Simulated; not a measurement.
# Zr (P6_3/mmc, 2 atoms in the cell): free strain along b against strain, fitted and tested on a withheld row

System: Zr (P6_3/mmc, 2 atoms in the cell), 2 Zr in the cell. From the study “Zr (P6_3/mmc, 2 atoms in the cell): modes against uniaxial strain along c”.

Method: DFT LDA, scalar-relativistic, plane waves, PAW; PAW set soft_1. Settings shared by all rows: cutoff 420 eV, 15×15×8 k-mesh. The PAW files were made for PBE; the program adapts parts of them to the functional of the run, but their partial waves stay those of PBE, an approximation that was not tested in this session. Only the zone centre was solved, so an instability at another wavevector cannot show here.

Stress is positive in compression; energies are extrapolated to zero smearing, and E0 is that at rest; the edges not held and the atoms are relaxed in each cell; all runs use 15×15×8 k points and Methfessel-Paxton smearing of 0.2 eV.

Computed values, one withheld:

```csv
strain (%),free strain along b (%)
-4,1.517
-3,1.136
-2,0.762
-1,?
0,0.000
1,-0.390
2,-0.784
3,-1.178
4,-1.576
```

What free strain along b should the row at strain = -1 % hold? Fit a suitable law to the other rows.

**Law.** A free edge answers a strain in proportion at first, so a cubic holds the ratio and its change. In symbols, y = c0 + c1 x + c2 x² + c3 x³, both in %, with free strain along b in %.

**Fit.** Least squares on 8 rows gives c0 = -0.0030258, c1 = -0.38561, c2 = -0.001748 and c3 = -5.7234e-5.

```csv
strain (%),computed,fit,computed − fit
-4,1.517,1.5151,0.0019
-3,1.136,1.1396,-0.0036
-2,0.762,0.7617,0.0003
0,0.000,-0.0030,0.0030
1,-0.390,-0.3904,0.0004
2,-0.784,-0.7817,-0.0023
3,-1.178,-1.1771,-0.0009
4,-1.576,-1.5771,0.0011
```

At zero strain the ratio is −c1 = 0.386, the Poisson ratio for this pair of directions.

**Prediction.** At strain = -1 % the law predicts 0.3809 %. The computed value is 0.384 %, 0.0031 above the prediction (0.8 % of it). The row lies between fitted rows, so this is an interpolation. The miss is 1.5 times the rms residual of the fit, 0.0020.

Wall times in the study that this comes from, which may hold more runs than are used here (LDA, Zr, 2 atoms, k-mesh 15×15×8, cutoff 420 eV), all on 4 threads of Arm Neoverse V1, shared host:

| run | runs | wall time |
| --- | --- | --- |
| cell relaxation | 10 | 5.8 to 12 s each |
| DFPT phonons | 9 | 17 to 19 s each |

[Logs are printed without paths, hosts, clocks, repeated set-up lines and the standing remarks that a program may print on its own settings, such as how far it seeks lower states.]

[Hosts, paths, dates, database ids (printed as entryN), source tags and the programs' standing remarks are cut or masked in the printed files.]
